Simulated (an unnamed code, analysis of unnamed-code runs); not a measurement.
## Cs2HgF4 (I4/mmm), nudged elastic band: V_F hop (3.2 Å) (q = +1)

How high is the barrier when F changes place in Cs2HgF4 (I4/mmm)? The case: V_F hop (3.2 Å), charge +1, in a cell of 28 host atoms with 1 F taken out.

Program: the unnamed code. Level of theory: plane-wave PAW DFT, PBEsol; nudged elastic band between two relaxed defect structures at fixed charge in a uniform background. Results are calculated unless marked as measured.

Most raw output is cut from this account.

## (1) The structure

The cell holds 27 atoms: 8 Cs, 4 Hg and 15 F. Cell: a = 9.307 Å, b = 9.307 Å, c = 7.859 Å, α = 107.2°, β = 107.2°, γ = 90.0°. It derives from Cs2HgF4 (space group I4/mmm). Nearest the centre at fractional (0.414, 0.539, 0.155): F14 at 1.61 Å, Hg24 at 1.61 Å, Cs2 at 2.76 Å, Cs9 at 2.76 Å, F26 at 2.83 Å, F20 at 2.83 Å, F5 at 3.53 Å, Hg10 at 3.66 Å. The cell carries charge +1.

The cell's shortest repeat is 7.9 Å.

## (2) Relaxation of the start point, charge +1

The ends come first: from an unrelaxed start the top is counted from too high an energy, and the barrier comes out too low. Small random displacements break the symmetry of the ideal sites, so that the defect can distort if it gains by it. The charge of +1 is set by the electron count, and a uniform background keeps the cell neutral.

The input, qp1.start/input.yaml:

```yaml
crystal:
  lattice:
    - [0.0, -9.3073282, 0.0]
    - [9.3073282, 0.0, 0.0]
    - [-2.32683205, 2.32683205, 7.13660657]
  atoms:
    - { symbol: Cs, position: [0.17911681, 0.17911681, 0.71646722] }
    - { symbol: Cs, position: [0.32088319, 0.32088319, 0.28353278] }
    - { symbol: Hg, position: [0.0, 0.0, 0.0] }
    - { symbol: F, position: [0.07790955, 0.07790955, 0.3116382] }
    - { symbol: F, position: [0.42209045, 0.42209045, 0.6883618] }
    - { symbol: F, position: [0.0, 0.25, 0.0] }
    - { symbol: F, position: [0.25, 0.0, 0.0] }
    - { symbol: Cs, position: [0.17911681, 0.67911681, 0.71646722] }
[... 15 atom lines left out ...]
    - { symbol: Hg, position: [0.5, 0.5, 0.0] }
    - { symbol: F, position: [0.92209045, 0.92209045, 0.6883618] }
    - { symbol: F, position: [0.5, 0.75, 0.0] }
    - { symbol: F, position: [0.75, 0.5, 0.0] }
total_charge: 1
basis:
  ecutwfc: 420
  xc_grid: 2
hamiltonian:
  xc: pbesol
kpoints:
  mp_grid: { grid: [1, 1, 1], shift: [0.25, 0.25, 0.25] }
scf:
  occupations: { method: fixed }
  max_iter: 120
output:
  forces: true
relax:
  f_tol: 0.015
  max_steps: 70
  random_displacement: { amplitude: 0.03, seed: 8677 }
```

Launch:

```sh
> dft run input.yaml --threads 4 --pin off --max-ram 7536MiB --backend cpu --events-out ev --progress --plain --runs-dir out
```

Run time: 7.9 s. Hardware: 4 threads of AMD EPYC 9R45, shared host; peak memory 0.92 GiB.

Relaxation path:

```csv
step,energy less that of the first step (eV),largest force component (eV/Å)
1,0.0000,0.9228
2,-0.4607,0.2828
3,-0.5462,0.0832
4,-0.5550,0.0240
5,-0.5564,0.0103
6,-0.5567,0.0050
```

The atoms that moved most (Å, from the sites as typed, ahead of the random displacement, the mean shift of all atoms taken out):

```csv
atom,dx,dy,dz,length
F5,0.229,-0.220,-0.202,0.376
F26,-0.119,0.003,0.234,0.262
F27,-0.004,0.119,0.228,0.258
Hg24,0.008,-0.007,-0.201,0.201
Cs2,-0.125,0.123,-0.063,0.187
Cs9,0.081,0.138,0.007,0.160
Cs16,-0.138,-0.081,0.006,0.160
F14,-0.006,-0.119,0.094,0.152
```

Final coordinates:

```xyz
27
Lattice="0.0000 -9.3073 0.0000 9.3073 0.0000 0.0000 -2.3268 2.3268 7.1366" Properties=species:S:1:pos:R:3 pbc="T T T"
Cs   -0.0382    0.0320    5.1231
Cs    2.1957   -2.2042    1.9651
Hg   -0.0160    0.0088   -0.0567
F    -0.0123    0.0031    2.1916
F     2.5497   -2.5475    4.7155
F     2.3073    0.0346   -0.0687
F    -0.0418   -2.3144   -0.0702
Cs    4.6477   -0.0145    5.0941
Cs    7.0553   -2.1894    2.0351
Hg    4.6365    0.0074    0.0207
F     4.6378   -0.0285    2.1751
F     6.9359   -2.3452    4.9975
F     6.9673    0.0098   -0.0145
F     4.6421   -2.4460    0.0993
Cs    0.0062   -4.6558    5.0947
Cs    2.1831   -7.0618    2.0344
Hg   -0.0149   -4.6440    0.0213
F     0.0292   -4.6400    2.1749
F     2.3356   -6.9445    4.9964
F     2.4408   -4.6484    0.0955
F    -0.0169   -6.9749   -0.0122
Cs    4.6666   -4.6738    5.2047
Cs    7.0754   -7.0870    2.0424
Hg    4.6556   -4.6613   -0.1959
F     6.9335   -6.9388    4.8657
F     6.8552   -4.6512    0.2386
F     4.6442   -6.8622    0.2334
```

Neighbours of F14 at the end:

```csv
atom,distance (Å)
Hg24,2.235
Hg10,2.455
Cs2,3.086
Cs9,3.104
F20,3.114
F26,3.127
Cs1,3.166
Cs8,3.168
F11,3.186
```

This step gave:

```
free energy                                                                                       : -111387.7287 eV
r.m.s. move of the farther half of the atoms                                                      : 0.07097 Å
largest move from the ideal geometry of this structure, a common shift of the far atoms taken out : 0.3865 Å
```

The relaxation gained 0.557 eV and ended with a largest force component of 0.0050 eV/Å.

## (3) Relaxation of the end point, charge +1

The end point is relaxed in the same cell and settings, so that the two energies compare. Atoms more than 3.2 Å from the middle of the hop start where the first relaxation left them, the nearer ones on or close to their ideal places, with small random displacements.

The input, qp1.end/input.yaml:

```yaml
crystal:
  lattice:
    - [0.0, -9.3073282, 0.0]
    - [9.3073282, 0.0, 0.0]
    - [-2.32683205, 2.32683205, 7.13660657]
  atoms:
    - { symbol: Cs, position: [0.17686095, 0.17650901, 0.71958389] }
    - { symbol: Cs, position: [0.32088319, 0.32088319, 0.28353278] }
[... 2 atom lines left out ...]
    - { symbol: F, position: [0.43973193, 0.44028009, 0.6624773] }
[... 2 atom lines left out ...]
    - { symbol: Cs, position: [0.18083773, 0.67896311, 0.71553] }
    - { symbol: Cs, position: [0.32088319, 0.82088319, 0.28353278] }
    - { symbol: Hg, position: [0.00076349, 0.5000329, 0.00463294] }
    - { symbol: F, position: [0.08009245, 0.57564128, 0.30650823] }
[... 2 atom lines left out ...]
    - { symbol: F, position: [0.577681, 0.577681, 0.310724] }
[... 5 atom lines left out ...]
    - { symbol: F, position: [0.5, 0.25, 0.0] }
[... 3 atom lines left out ...]
    - { symbol: Hg, position: [0.5, 0.5, 0.0] }
[... 1 atom line left out ...]
    - { symbol: F, position: [0.5, 0.75, 0.0] }
    - { symbol: F, position: [0.74630227, 0.50830604, 0.03442966] }
total_charge: 1
basis:
  ecutwfc: 420
  xc_grid: 2
hamiltonian:
  xc: pbesol
kpoints:
  mp_grid: { grid: [1, 1, 1], shift: [0.25, 0.25, 0.25] }
scf:
  occupations: { method: fixed }
  max_iter: 120
output:
  forces: true
relax:
  f_tol: 0.015
  max_steps: 70
  random_displacement: { amplitude: 0.01, seed: 8677 }
```

The job ended after 8.3 s (4 threads; peak memory 0.92 GiB; 30 s of CPU time).

Step by step:

```csv
step,energy less that of the first step (eV),largest force component (eV/Å)
1,0.0000,1.0811
2,-0.5273,0.4630
3,-0.6779,0.1192
4,-0.7159,0.0728
5,-0.7200,0.0286
6,-0.7210,0.0035
```

The atoms that moved most (Å, from the sites as typed, ahead of the random displacement, the mean shift of all atoms taken out):

```csv
atom,dx,dy,dz,length
F5,-0.240,0.529,0.336,0.672
F19,-0.024,-0.326,-0.022,0.328
F11,0.025,-0.304,-0.101,0.321
F14,0.010,0.287,-0.053,0.292
F27,0.004,-0.124,-0.231,0.262
Cs2,-0.140,0.034,0.110,0.181
Cs8,0.144,-0.033,-0.090,0.173
F6,0.035,-0.120,0.082,0.150
```

Neighbours of F14 at the end:

```csv
atom,distance (Å)
Hg24,2.138
Cs22,2.963
F20,3.126
Cs9,3.162
F26,3.173
Cs2,3.231
F27,3.391
Cs23,3.534
Cs16,3.590
```

Read from the output:

```yaml
free_energy: -111387.7427 eV
r_m_s_move_of_the_farther_half_of_the_atoms: 0.09208 Å
largest_move_from_the_ideal_geometry_of_this_structure_a_common_shift_of_the_far_atoms_taken_out: 0.3975 Å
```

The relaxation gained 0.721 eV and ended with a largest force component of 0.0035 eV/Å. The end lies 0.014 eV below the start.

## (4) Nudged elastic band, charge +1

7 movable images are laid between the ends on a pair-potential path, which keeps atoms from colliding in the first guess. Each image feels the true force across the path and a spring force along it. The highest image is set to climb to the top of the path.

This step: plane-wave PAW DFT, PBEsol; nudged elastic band between two relaxed defect structures at fixed charge in a uniform background.

The input, qp1.neb/input.yaml:

```yaml
crystal:
  lattice:
    - [0.0, -9.3073282, 0.0]
    - [9.3073282, 0.0, 0.0]
    - [-2.32683205, 2.32683205, 7.13660657]
  atoms:
    - { symbol: Cs, position: [0.17602887, 0.17535824, 0.71785835] }
    - { symbol: Cs, position: [0.30566114, 0.3047527, 0.27535567] }
    - { symbol: Hg, position: [-0.00292937, -0.00370834, -0.00794051] }
    - { symbol: F, position: [0.0764385, 0.07545612, 0.30709409] }
    - { symbol: F, position: [0.43889985, 0.43912933, 0.66075176] }
    - { symbol: F, position: [-0.00612319, 0.24549326, -0.00962739] }
    - { symbol: F, position: [0.24620723, -0.00694792, -0.00983777] }
    - { symbol: Cs, position: [0.18000564, 0.67781234, 0.71380446] }
    - { symbol: Cs, position: [0.3065241, 0.8293299, 0.28516468] }
    - { symbol: Hg, position: [-6.859e-05, 0.49888213, 0.0029074] }
    - { symbol: F, position: [0.07926037, 0.57449051, 0.30478269] }
    - { symbol: F, position: [0.42703611, 0.92027629, 0.70026946] }
    - { symbol: F, position: [-0.00156592, 0.74807913, -0.00203267] }
    - { symbol: F, position: [0.26628797, 0.5022389, 0.01391855] }
    - { symbol: Cs, position: [0.67869474, 0.17913512, 0.71387839] }
    - { symbol: Cs, position: [0.83000458, 0.30582387, 0.28505971] }
    - { symbol: Hg, position: [0.49971172, -0.00084946, 0.00298712] }
    - { symbol: F, position: [0.57471806, 0.07932558, 0.30475938] }
    - { symbol: F, position: [0.92115595, 0.42597238, 0.70011184] }
    - { symbol: F, position: [0.50277915, 0.26559188, 0.01337881] }
    - { symbol: F, position: [0.74897229, -0.00224586, -0.00171369] }
    - { symbol: Cs, position: [0.68449089, 0.68371647, 0.72930294] }
    - { symbol: Cs, position: [0.83298357, 0.83174211, 0.28618322] }
    - { symbol: Hg, position: [0.49395907, 0.49335042, -0.02744775] }
    - { symbol: F, position: [0.9159737, 0.91540207, 0.68179835] }
    - { symbol: F, position: [0.50809288, 0.7448975, 0.0334388] }
    - { symbol: F, position: [0.74547019, 0.50715527, 0.03270413] }
total_charge: 1
basis:
  ecutwfc: 420
  xc_grid: 2
hamiltonian:
  xc: pbesol
kpoints:
  mp_grid: { grid: [1, 1, 1], shift: [0.25, 0.25, 0.25] }
scf:
  occupations: { method: fixed }
  max_iter: 120
output:
  forces: true
neb:
  images: 7
  f_tol: 0.03
  climbing: true
  initial_path: idpp
  max_iterations: 45
  order_check: false
  final_atoms:
    - { symbol: Cs, position: [0.17383292, 0.16455186, 0.708151] }
    - { symbol: Cs, position: [0.31658349, 0.30755941, 0.29563107] }
[... 2 atom lines left out ...]
    - { symbol: F, position: [0.39007128, 0.42405784, 0.70622348] }
[... 2 atom lines left out ...]
    - { symbol: Cs, position: [0.17670564, 0.68916153, 0.69958057] }
    - { symbol: Cs, position: [0.31946935, 0.83210126, 0.28711798] }
    - { symbol: Hg, position: [-0.00243465, 0.49718482, -0.00739507] }
    - { symbol: F, position: [0.10468327, 0.57267776, 0.2890586] }
[... 2 atom lines left out ...]
    - { symbol: F, position: [0.54049309, 0.57478056, 0.29996767] }
[... 5 atom lines left out ...]
    - { symbol: F, position: [0.48866039, 0.25338745, 0.00582479] }
[... 3 atom lines left out ...]
    - { symbol: Hg, position: [0.49587209, 0.49950018, 0.00295007] }
[... 1 atom line left out ...]
    - { symbol: F, position: [0.48728703, 0.74553473, -0.00496042] }
    - { symbol: F, position: [0.74695556, 0.49846922, -0.00132701] }
```

The job ended after 74 s (4 threads; peak memory 2.7 GiB).

Images along the path:

```csv
image,path (Å),energy (eV),"F14: x, y, z (Å)"
0,0.000,0.0000,"4.642, -2.446, 0.099"
1,0.443,0.0137,"4.654, -2.482, 0.350"
2,0.886,0.0624,"4.653, -2.575, 0.684"
3,1.328,0.1504,"4.647, -2.773, 1.044"
4,1.771,0.1992,"4.641, -3.043, 1.377"
5,2.220,0.1535,"4.639, -3.360, 1.675"
6,2.670,0.0641,"4.638, -3.697, 1.920"
7,3.119,0.0036,"4.637, -4.026, 2.080"
8,3.568,-0.0140,"4.652, -4.333, 2.141"
```

This step gave:

```yaml
free_energy: -111387.5294 eV
barrier_forward: 0.1992 eV
barrier_backward: 0.2133 eV
end_less_start: -0.01402 eV
hop_length: 2.780 Å
```

Track of the atom that was set to move:

```csv
image,x (Å),y (Å),z (Å),nearest neighbour,distance (Å)
0,4.642,-2.446,0.099,Hg,2.235
1,4.654,-2.482,0.35,Hg,2.228
2,4.653,-2.575,0.684,Hg,2.212
3,4.647,-2.773,1.044,Hg,2.175
4,4.641,-3.043,1.377,Hg,2.145
5,4.639,-3.36,1.675,Hg,2.133
6,4.638,-3.697,1.92,Hg,2.137
7,4.637,-4.026,2.08,Hg,2.143
8,4.652,-4.333,2.141,Hg,2.138
```

The band met its tolerance of 0.03 eV/Å after 9 iterations, with image 4 on top (the start counts as 0). F14, which moves farthest between the ends, has 2 Hg at 2.23 to 2.45 Å nearest at the start and 1 Hg at 2.15 Å at the top.

## (5) Saddle search from image 4

A minimum-mode search from an image of the band needs no end points, and checks the top by another method.

This step: plane-wave PAW DFT, PBEsol; minimum-mode saddle search in a defect supercell, started from an image of the band.

The input, qp1.saddle/input.yaml:

```yaml
crystal:
  lattice:
    - [0.0, -9.3073282, 0.0]
    - [9.3073282, 0.0, 0.0]
    - [-2.32683205, 2.32683205, 7.13660657]
  atoms:
    - { symbol: Cs, position: [0.17991801, 0.16819453, 0.71261358] }
    - { symbol: Cs, position: [0.31072065, 0.29292796, 0.28924967] }
    - { symbol: Hg, position: [-0.00375138, -0.00630846, -0.01328744] }
    - { symbol: F, position: [0.06514771, 0.07129138, 0.30180092] }
    - { symbol: F, position: [0.41953624, 0.42647159, 0.68008221] }
    - { symbol: F, position: [0.00363517, 0.24680128, -0.00395927] }
    - { symbol: F, position: [0.24588218, -0.00589447, -0.01416089] }
    - { symbol: Cs, position: [0.18324362, 0.68459619, 0.7043228] }
[... 15 atom lines left out ...]
    - { symbol: Hg, position: [0.49206187, 0.4966412, -0.01244719] }
    - { symbol: F, position: [0.91641503, 0.91729, 0.67660435] }
    - { symbol: F, position: [0.50330016, 0.74807819, 0.007005] }
    - { symbol: F, position: [0.73960035, 0.50079345, -0.00278145] }
total_charge: 1
basis:
  ecutwfc: 420
  xc_grid: 2
hamiltonian:
  xc: pbesol
kpoints:
  mp_grid: { grid: [1, 1, 1], shift: [0.25, 0.25, 0.25] }
scf:
  occupations: { method: fixed }
  max_iter: 120
output:
  forces: true
saddle:
  mode_guess:
    - [-0.0455, 0.017, -0.0258]
    - [0.0151, -0.0059, 0.0154]
[... 2 atom lines left out ...]
    - [-0.0395, 0.0034, 0.075]
[... 3 atom lines left out ...]
    - [-0.0111, -0.0123, -0.0058]
    - [0.0022, 0.1126, -0.0519]
    - [-0.0001, -0.0468, -0.0303]
[... 2 atom lines left out ...]
    - [-0.0086, -0.658, 0.707]
[... 5 atom lines left out ...]
    - [-0.0312, 0.0312, -0.0469]
[... 1 atom line left out ...]
    - [0.0226, 0.0491, -0.0817]
[... 1 atom line left out ...]
    - [-0.0014, 0.0668, 0.0039]
[... 1 atom line left out ...]
    - [0.0288, 0.031, -0.0645]
    - [-0.0013, -0.0104, -0.0178]
  f_tol: 0.05
  max_steps: 30
  order_check: false
  dr2_threshold: 1.0e-08
```

Run time: 1.7 min. Hardware: 4 threads; peak memory 0.95 GiB; 6.2 min of CPU time.

Read from the output:

* free energy: -111387.5300 eV
* barrier forward: 0.1986 eV
* barrier of band: 0.1992 eV

This gives 0.199 eV against the band's 0.199 eV: both methods end at the same energy.

## (6) Summary of results

```json
{
 "barrier forward": "0.20 eV",
 "barrier backward": "0.21 eV",
 "end less start": "-0.01 eV",
 "hop length": "2.78 Å",
 "band iterations, as the log counts them": "9",
 "saddle search from image 4": "0.20 eV"
}
```

What this shows: The top of the band lies 0.20 eV above the start and 0.21 eV above the end. With an assumed prefactor of 1e13 per second it gives one hop a second along this one path at about 80 K; whether such hops link up through the crystal wasn't checked. At the top F14 stands 2.15 Å from its nearest Hg, 0.09 Å closer than at the start. No image-charge correction is applied; it largely cancels along a path if the charge stays localised alike. Keep in mind: one k-point off the zone centre stands for the whole zone; periodic copies of the defect are only 7.9 Å apart; spin–orbit coupling, which can matter with heavy atoms, is left out.

[Logs are printed without paths, hosts, clocks, repeated set-up lines and the standing remarks that a program may print on its own settings, such as how far it seeks lower states.]

[Hosts, paths, dates, database ids (printed as entryN), source tags and the programs' standing remarks are cut or masked in the printed files.]
